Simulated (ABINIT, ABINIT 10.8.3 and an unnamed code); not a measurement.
## Do two plane-wave codes agree on CaO (Lime)?

Aim: repeat a many-body step on CaO (Lime) in a second program.

Program: ABINIT 10.8.3 and the unnamed code. Level of theory: PBE and many-body steps on it, plane waves. Results are calculated unless marked as measured.

Most raw output is cut from this account.

**1. Starting point**

The structure is cubic, space group Fm-3m (No. 225). The conventional cell has a = 4.813 Å, b = 4.813 Å, c = 4.813 Å, α = 90.00°, β = 90.00°, γ = 90.00°. Nearest to Ca lie 6 O at 2.41 Å. Nearest to O lie 6 Ca at 2.41 Å. Farther neighbours and most contacts between anions are not listed.

The cell and positions come from the Crystallography Open Database and are kept as given unless a step says otherwise.

**2. Empty states on the mesh, 6×6×6 mesh, 522 bands**

This step: ABINIT 10.8.3; DFT, PBE, plane waves, norm-conserving pseudopotentials.

The sums over transitions need many empty states on a uniform mesh; this step solves for them.

run.abi

```
acell 3*1.0 Angstrom
rprim 
  -0.000000000000 2.406500000000 2.406500000000
  2.406500000000 -0.000000000000 2.406500000000
  2.406500000000 2.406500000000 -0.000000000000
ntypat 2
znucl 20 8
natom 2
typat 1 2
xred 
  0.000000000000 0.000000000000 0.000000000000
  0.500000000000 0.500000000000 0.500000000000
pp_dirpath "pseudos"
pseudos "Ca.upf, O.upf"
ecut 36
ngkpt 6 6 6
nshiftk 1
shiftk 0 0 0
kptopt 1
chksymbreak 0
irdden 1
istwfk *1
nband 522
prtvol 0
optdriver 6
gwr_task "HDIAGO"
paral_kgb 0
occopt 1
indata_prefix "in"
outdata_prefix "out"
tmpdata_prefix "tmp"
```

On the command line:

```sh
$ OMP_NUM_THREADS=1 mpirun -n 8 abinit run.abi > log
```

This step gave:

```
gap                                                           : 3.662 eV
k of the valence top                                          : 0, 0, 0
k of the conduction bottom                                    : 0.5, 0.5, 0
least direct gap                                              : 4.037 eV
k points computed                                             : 16
lowest point of the top converged band, above the valence top : 375.0805 eV
```

On this mesh the gap is 3.662 eV.

The density comes from a self-consistent run that is not shown.

**3. Screening, 6×6×6 mesh, 214 bands, screening to 283 eV**

The RPA dielectric matrix is built and inverted for each q.

This step: RPA screening on PBE, plane waves, norm-conserving pseudopotentials.

run.abi: that of step 2 with these lines changed.

```diff
@@ -20,10 +20,11 @@
 chksymbreak 0
-irdden 1
 istwfk *1
-nband 522
-prtvol 0
-optdriver 6
-gwr_task "HDIAGO"
-paral_kgb 0
 occopt 1
+irdwfk 1
+optdriver 3
+nband 214
+ecuteps 10.4
+inclvkb 2
+awtr 1
+symchi 1
 indata_prefix "in"
```

This step gave:

```yaml
eps_infinity_with_local_fields_on_this_mesh_along_the_program_s_q_direction: 3.565
the_same_without_local_fields: 3.924
plasma_frequency: 28.13 eV
plane_waves_in_the_screening_matrix: 307
```

Local fields lower ε∞ by 9 %.

**4. ABINIT, norm-conserving, Godby-Needs plasmon pole**

The self-energy is evaluated for the states that the input lists, and the levels follow from it, in one-shot runs by the linearised quasiparticle equation.

This step: G0W0 on PBE, plane waves, norm-conserving pseudopotentials.

run.abi: that of step 3 with these lines changed.

```diff
@@ -23,8 +23,17 @@
 irdwfk 1
-optdriver 3
+optdriver 4
 nband 214
+gwcalctyp 0
+ecutsigx 36
+symsigma 1
+nkptgw 2
+kptgw 
+  0.0000000000 0.0000000000 0.0000000000
+  0.5000000000 0.5000000000 0.0000000000
+bdgw 
+  6 12
+  7 10
 ecuteps 10.4
-inclvkb 2
-awtr 1
-symchi 1
+irdscr 1
+ppmodel 1
 indata_prefix "in"
```

Numbers from this step:

| Property | Result |
| --- | --- |
| G0W0 gap on the points computed | 5.868 eV |
| starting gap on the mesh | 3.662 eV |
| k of the valence top | 0, 0, 0 |
| k of the conduction bottom | 0.5, 0.5, 0 |
| Z at the valence top | 0.779 |
| Z at the conduction bottom | 0.85 |
| least direct G0W0 gap on the computed points | 6.276 eV |

The gap on the mesh goes from 3.66 eV to 5.87 eV, a correction of +2.21 eV.

**5. The unnamed code, norm-conserving, Godby-Needs plasmon pole**

This step: unnamed code; G0W0 on PBE, plane waves, norm-conserving pseudopotentials.

Now the one-shot GW correction: screening in the RPA, then the self-energy of the levels asked for.

input.yaml

```yaml
crystal:
  lattice:
    - [0.0, 2.4065, 2.4065]
    - [2.4065, 0.0, 2.4065]
    - [2.4065, 2.4065, 0.0]
  atoms:
    - { symbol: Ca, position: [0.0, 0.0, 0.0] }
    - { symbol: O, position: [0.5, 0.5, 0.5] }
kpoints:
  mp_grid: { grid: [6, 6, 6] }
hamiltonian:
  xc: pbe
  pseudopotentials: { kind: nc, accuracy: standard }
scf:
  occupations: { method: fixed }
gw:
  n_empty_bands: 206
  ecut_chi: 283.0
  qp_bands: [v2, c2]
  qp_kpoints: [[0.0, 0.0, 0.0], [0.5, 0.5, 0.0]]
  screening: { model: godby_needs }
  pair_densities: pseudo
  plasmon_pole_fit_frequency: 28.1335
basis:
  ecutwfc: 979.61
```

On the command line:

```sh
$ dft run input.yaml --threads 8 --pin off --max-ram 14745MiB --backend cpu --events-out ev --progress --plain --runs-dir out
```

The job ended after 16 s (8 threads; peak memory 1.1 GiB).

Numbers from this step:

| Property | Result |
| --- | --- |
| G0W0 gap on the points computed | 5.837 eV |
| starting gap on the mesh | 3.662 eV |
| Z at the valence top | 0.7742 |
| Z at the conduction bottom | 0.8464 |
| k of the valence top | 0, 0, 0 |
| k of the conduction bottom | 0, -0.5, -0.5 |
| gap by the linearised equation | 5.852 eV |

Against G0W0 in ABINIT (6×6×6 mesh, 214 bands, screening to 283 eV, Godby-Needs plasmon pole), the gap moves by −0.031 eV.

**6. The unnamed code, PAW, contour deformation**

This step: G0W0 on PBE, plane waves, PAW.

input.yaml, the sections that differ from step 5:

```yaml
hamiltonian:
  xc: pbe
gw:
  n_empty_bands: 206
  ecut_chi: 283.0
  qp_bands: [v2, c2]
  qp_kpoints: [[0.0, 0.0, 0.0], [0.5, 0.5, 0.0]]
  screening: { model: contour_deformation }
# crystal, kpoints, scf: as in step 5
# basis: removed
```

Run time: 21 s. Hardware: 8 threads; peak memory 0.47 GiB.

Numbers from this step:

- G0W0 gap on the points computed: 5.983 eV
- starting gap on the mesh: 3.656 eV
- Z at the valence top: 0.7487
- Z at the conduction bottom: 0.8300
- k of the valence top: 0, 0, 0
- k of the conduction bottom: 0, -0.5, -0.5
- gap by the linearised equation: 6.015 eV

Against G0W0 in ABINIT (6×6×6 mesh, 214 bands, screening to 283 eV, Godby-Needs plasmon pole), the gap moves by +0.115 eV.

**7. Side by side**

Times are wall times on the hardware named with each run, good to a factor of about two.

```tsv
run	mesh	bands	screening cutoff (eV)	DFT gap (eV)	gap on the mesh (eV)	direct (eV)	ε∞ used	time
ABINIT, norm-conserving, Godby-Needs plasmon pole	6×6×6	214	283	3.662	5.868	6.276	3.57	-
unnamed code, norm-conserving, Godby-Needs plasmon pole	6×6×6	214	283	3.662	5.837	-	3.57	16 s
unnamed code, PAW, contour deformation	6×6×6	214	283	3.656	5.983	-	3.58	21 s
```

**8. Results**

| Property | Result |
| --- | --- |
| ABINIT, norm-conserving, Godby-Needs plasmon pole | 5.868 eV |
| unnamed code, norm-conserving, Godby-Needs plasmon pole | 5.837 eV |
| unnamed code, PAW, contour deformation | 5.983 eV |
| known limits | not at the basis limit |

**Reading.** The unnamed code, norm-conserving, Godby-Needs plasmon pole lies −0.031 eV from ABINIT, norm-conserving, Godby-Needs plasmon pole; the starts differ by −0.0004 eV and the shifts by −0.031 eV. The unnamed code solves the quasiparticle equation for its root while ABINIT linearises it; linearised, the unnamed code gives 5.852 eV, −0.016 eV from ABINIT. The unnamed code, PAW, contour deformation lies +0.115 eV from ABINIT, norm-conserving, Godby-Needs plasmon pole; the starts differ by −0.007 eV and the shifts by +0.121 eV. The unnamed code solves the quasiparticle equation for its root while ABINIT linearises it; linearised, the unnamed code gives 6.015 eV, +0.147 eV from ABINIT. Rows with PAW differ in potentials and in the treatment of core-valence exchange; only pairs with norm-conserving files and the same frequency model test the programs themselves. The unnamed code builds its density on the GW mesh itself and its time holds the whole chain; ABINIT read a density from a denser mesh. Bands and cutoff are finite, so the gap is not at the basis limit. The miss can reach some tenths of an eV and take either sign; the mesh is an error of its own. In the G0W0 runs levels were corrected at 2 k points alone, so a gap called «on the mesh» is the least over those, and an edge elsewhere would be missed.

[Paths, hosts, dates, memory and timing lines, banners, echoed tables and standing remarks are left out of the program output.]

[Logs are printed without paths, hosts, clocks, repeated set-up lines and the standing remarks that a program may print on its own settings, such as how far it seeks lower states.]

[Runs of the session that timed out or met a known fault of the program may be left out.]

[Hosts, paths, dates, database ids (printed as entryN), source tags and the programs' standing remarks are cut or masked in the printed files.]

[G0W0 gaps are taken among the corrected bands and points alone; a level outside them can change the order at an edge.]

[Where the unnamed code stands beside ABINIT at settings called matched, ABINIT's density can come from a denser mesh and the files from another edition; pairs whose starting gaps differed by over 0.03 eV were left out, so agreement reads better than it is.]
